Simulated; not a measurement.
# TiO2 (Anatase): band edges, effective masses and transport

Aim: where do the bands of TiO2 (Anatase) have their extrema, how heavy are electrons and holes, and what Seebeck coefficient follows?

Main program and level: unnamed code; DFT PBEsol, scalar-relativistic, plane waves, PAW; PAW set soft_1.

**What experiment says.**

For TiO2, anatase (commercial powder, mean particle diameter 143 nm, hand pressed, 300 K), “Part I: determination of a structure/property transformation mechanism responsible for changes in the point of zero change of anatase titania with decreasing particle size” (2024, pmc:11477903) gives, by UV-VIS-NIR reflection spectroscopy: band gap (indirect optical gap from reflection cut-off wavelength, 143 nm …) 3.261 eV [Gap from reflection cut-off wavelength, not a Tauc fit; hand-pressed powder; same powder …].

**1. The starting structure**

The structure is tetragonal, space group I4_1/amd (No. 141). The conventional cell has a = 3.784 Å, b = 3.784 Å, c = 9.515 Å, α = 90.00°, β = 90.00°, γ = 90.00°. Nearest to Ti lie 6 O at 1.93 to 1.98 Å. O has 3 Ti at 1.93 to 1.98 Å nearest. Farther neighbours and most contacts between anions are not listed.

**2. A first look on a coarse mesh**

A cheap first run: it tells metal from semiconductor and sets the mesh and the occupations of what follows.

Contents of input.yaml:

```yaml
crystal:
  lattice:
    - [-1.8921, 1.8921, 4.7573]
    - [1.8921, -1.8921, 4.7573]
    - [1.8921, 1.8921, -4.7573]
  atoms:
    - { symbol: Ti, position: [0.0, 0.0, 0.0] }
    - { symbol: Ti, position: [0.75, 0.25, 0.5] }
    - { symbol: O, position: [0.2081, 0.2081, 0.0] }
    - { symbol: O, position: [0.9581, 0.4581, 0.5] }
    - { symbol: O, position: [0.5419, 0.0419, 0.5] }
    - { symbol: O, position: [0.7919, 0.7919, 0.0] }
kpoints:
  mp_grid: { grid: [6, 6, 6] }
hamiltonian:
  xc: pbesol
  pseudopotentials: { kind: paw, paw: { folder: soft_1 }, xc_functional: pbe }
scf:
  occupations: { method: gaussian, width: 0.1 }
output:
  forces: true
  stress: true
  eigenvalues: true
basis:
  ecutwfc: 600.0
```

The run is started by

```bash
$ dft run input.yaml --threads 4 --pin off --max-ram 16384MiB --backend cpu --events-out ev --progress --plain --runs-dir out
```

Numbers of over 12 decimals in the logs are rounded to 6 here.

Log:

```text
basis.fft_grid_basis auto: the FFT boxes are laid along the combinations [[1, 0, 1], [0, 1, 1], [0, 0, 1]] of the cell's own vectors, 3.784, 3.784 and 5.458 Å long. The dense box has 32×32×45 points. Along the cell's own vectors, as sized, it would have 45×45×45, 1.98 times as many. Of the 16 symmetry operations that the crystal satisfies within crystal.symmetry.tolerance (time reversal apart; of a slab, those that k [...]
Engine: dft, aarch64-unknown-linux-gnu
Pseudopotentials: kind: paw
Pseudopotential: Ti, paw, valence charge 12, recommended cutoff 420 eV (normal), soft_1/Ti.paw
Pseudopotential: O, paw, valence charge 6, recommended cutoff 420 eV (normal), soft_1/O.paw
Functional definition: PBEsol
  exchange = pbesol_x
  correlation = pbesol_c
Crystal: 6 atoms, lattice volume = 68.125 Å³
Basis set: ecut = 600 eV, 2299 PW (Γ), FFT grids on a1+a3, a2+a3, a3, exchange–correlation on 64×64×90 points (8 copies of the dense FFT grid, shifted against one another)
Bands: 30, of which v1, the nominal top of the filled ones, is band 24 counted from 1 (23 counted from 0)
Symmetry: 16 space group operations
Space group: I41/amd (ITA 141), of the structure as read, at distance tolerance 4.1e-5 Å
k-points: 30 of 216
Non-local potential: Ti, projectors of the file, l = 0: 3, l = 1: 2, l = 2: 3, l = 3: 1
Non-local potential: O, projectors of the file, l = 0: 2, l = 1: 2, l = 2: 1
PAW form: soft (Blöchl's): semilocal exchange-correlation on the pseudo side does not see the compensation charge
PAW frozen core: Ti, regenerated for the run's functional, and the local potential with it (the file was generated under x = pbe(κ = 0.804, μ = 0.219515), c = pbe(β = 0.066725))
PAW frozen core: O, regenerated for the run's functional, and the local potential with it (the file was generated under x = pbe(κ = 0.804, μ = 0.219515), c = pbe(β = 0.066725))
PAW one-centre angular grid: Ti, 590 points (default); XC on 64 Gauss nodes
PAW one-centre angular grid: O, 110 points (default); XC on 64 Gauss nodes
Initial density: superposition of atomic densities (chi_scale 0.1, normalization cell, long waves kept (reshape's long-wave potential 0.00 eV rms))
Initial wavefunctions: pseudopotential atomic-orbital guess
Functional: x = pbesol(κ = 0.804, μ = 0.123457), c = pbesol(β = 0.046)
SCF iter   1: F=—  HF=-7200.093596 eV  |F-HF|=—  |Δ(HF+E_count)|=         —  Δρ=5.37e-2  dr2=2.12e0  ethr=3.10e-3  ⟨swp⟩=4.8  Hψ=3204  notcnv=0
preconditioner: auto → none  [insulator: Δε(μ)=2.218 eV  Ē_g=9.754 eV  σ=0.100 eV  W_gap=1.00  n_scr=14 (ndim 8)  ℏωp=25.4 eV  f_vac=0.000  D(μ)=0.00/eV (n_scr^D=0)  ε∞_Penn≈7.8]
SCF iter   2: F=—  HF=-7199.713678 eV  |F-HF|=—  |Δ(HF+E_count)|=   3.80e-1  Δρ=2.46e-2  dr2=2.19e-1  ethr=3.10e-3  ⟨swp⟩=2.0  Hψ=1678  notcnv=0  defer=50
SCF iter   3: F=—  HF=-7199.761699 eV  |F-HF|=—  |Δ(HF+E_count)|=   4.80e-2  Δρ=6.83e-3  dr2=2.70e-2  ethr=4.56e-4  ⟨swp⟩=3.0  Hψ=1460  notcnv=0  defer=50
SCF iter   4: F=—  HF=-7199.769102 eV  |F-HF|=—  |Δ(HF+E_count)|=   7.40e-3  Δρ=7.98e-4  dr2=2.13e-4  ethr=5.62e-5  ⟨swp⟩=2.0  Hψ=1431  notcnv=0  defer=20
automatic band count: iteration 4 solves 29 bands in place of 30: the levels show a gap, and the empty bands left out lie too high to hold charge; the band table lists the bands solved (type scf.n_extra_bands for more)
SCF iter   5: F=—  HF=-7199.769223 eV  |F-HF|=—  |Δ(HF+E_count)|=   1.21e-4  Δρ=1.38e-4  dr2=5.83e-6  ethr=4.44e-7  ⟨swp⟩=2.8  Hψ=1690  notcnv=0  defer=20
SCF iter   6: F=—  HF=-7199.769244 eV  |F-HF|=—  |Δ(HF+E_count)|=   2.10e-5  Δρ=2.10e-5  dr2=1.27e-7  ethr=1.22e-8  ⟨swp⟩=2.1  Hψ=1315  notcnv=0  defer=20
SCF iter   7: F=-7199.769244 eV  HF=-7199.769244 eV  |F-HF|=1.44e-9  |Δ(HF+E_count)|=   1.17e-7  Δρ=1.71e-6  dr2=1.07e-9  ethr=2.08e-10  ⟨swp⟩=7.7  Hψ=3319  notcnv=0
SCF 1 converged in 7 iterations: F = -7199.769244 eV  dr2 = 1.07e-9
  greatest PAW one-centre occupation: 0.998 electrons in one spin orbital (limit 2), on the Ti atom at site 1 (counted from 0), in its partial waves of l = 0
SCF converged after 7 iterations
Free energy (F): -7199.769244 eV
Harris-Foulkes:  -7199.769244 eV  (|F-HF|=1.44e-9)
Internal energy: -7199.769244 eV  (E = F + TS)
E sigma→0 (E₀):  -7199.769244 eV
Fermi energy:    8.161109 eV
--- Per-component energies (eV) ---
  E_band       = -461.565829
  E_kinetic    = 1229.451441
  E_local      = -3674.583367  (includes V_loc(G=0)·N_el)
  E_nonlocal   = 327.487334
  E_hartree    = 1411.317598
  E_xc         = -514.328259
  E_vxc        = -654.227761  (∫ρ·V_xc dr)
  E_paw        = -2657.339116  (= ΣΔE_a)
  E_vpaw       = -512.328798  (= ΣTr[D̂ρ^β])
  E_aug_tail   = 0.000757  (compensation charges beyond the density's cutoff)
  E_ewald      = -3322.195552
  E_core_change = 0.419921  (= ΣΔE_core)
  E_smearing   = -0.000000  (= −TS)
  E_closure    = -0.000000  (closes the sum)
  Σ components = -7199.769244   (vs F -7199.769244, Δ=0.00e0)
--- Forces (eV/Å), atoms counted from 1 ---
  atom   1  Ti     0.00000000     0.00000000     0.00000000
  atom   2  Ti    -0.00000000     0.00000000    -0.00000000
  atom   3  O      0.00000000     0.00000000    -0.00964025
  atom   4  O     -0.00000000     0.00000000    -0.00964025
  atom   5  O     -0.00000000    -0.00000000     0.00964025
  atom   6  O      0.00000000    -0.00000000     0.00964025
  max |Σ_I F_I| component: 3.47e-18 eV/Å
--- Stress (GPa, compression-positive) ---
       -1.302970      -0.000000       0.000000
       -0.000000      -1.302970       0.000000
        0.000000      -0.000000      -0.385776
  P = ⅓ Tr σ = -0.9972 GPa (-9.972 kbar)
--- Band table (eV; the first three rows and the last of 30) ---
  k-point 0: bands = [... 20 lower, 6.3815, 6.3815, 6.6642, 6.6642, 9.2195, 9.9832, 11.1325, 11.1325, ... 1 higher]
  k-point 1: bands = [... 20 lower, 5.7952, 5.9659, 6.4874, 6.8798, 10.0819, 10.1864, 10.3901, 10.8261, ... 1 higher]
  k-point 2: bands = [... 20 lower, 5.0624, 6.1809, 6.5410, 7.0295, 10.1975, 10.4685, 10.6244, 10.9683, ... 1 higher]
  k-point 29: bands = [... 20 lower, 5.8703, 5.8703, 7.0202, 7.0202, 9.5875, 9.5875, 10.9148, 10.9148, ... 1 higher]
```

Run time: 1.2 s. Hardware: 4 threads of Arm Neoverse V2, shared host; peak memory 0.43 GiB; 4.4 s of CPU time.

In the SCF lines HF is the Harris–Foulkes energy and dr2 the Hartree energy of the density residual, in eV; the loop may stop once dr2 is under the threshold and the program's other checks hold. Hψ counts applications of the Hamiltonian.

Numbers from this step:

| Quantity | Value |
| --- | --- |
| free energy | -7199.7692 eV |
| pressure | -0.9972 GPa |
| energy per atom | -1199.9615 eV |
| volume per atom | 11.35 Å³/atom |
| VBM k | 0, 0, -0.5 |
| CBM k | 0, 0, 0 |
| gap on the ground-state mesh | 2.123 eV |
| direct gap on the ground-state mesh | 2.431 eV |

The cell starts near rest (-1.0 GPa), and the mesh shows a gap of 2.12 eV.

(Continued in part 2 of 3.)

[Launcher and loader lines and one remark on files are left out of these logs.]

[Logs are printed without paths, hosts, clocks, repeated set-up lines and the standing remarks that a program may print on its own settings, such as how far it seeks lower states.]

[Hosts, paths, dates, database ids (printed as entryN), source tags and the programs' standing remarks are cut or masked in the printed files.]
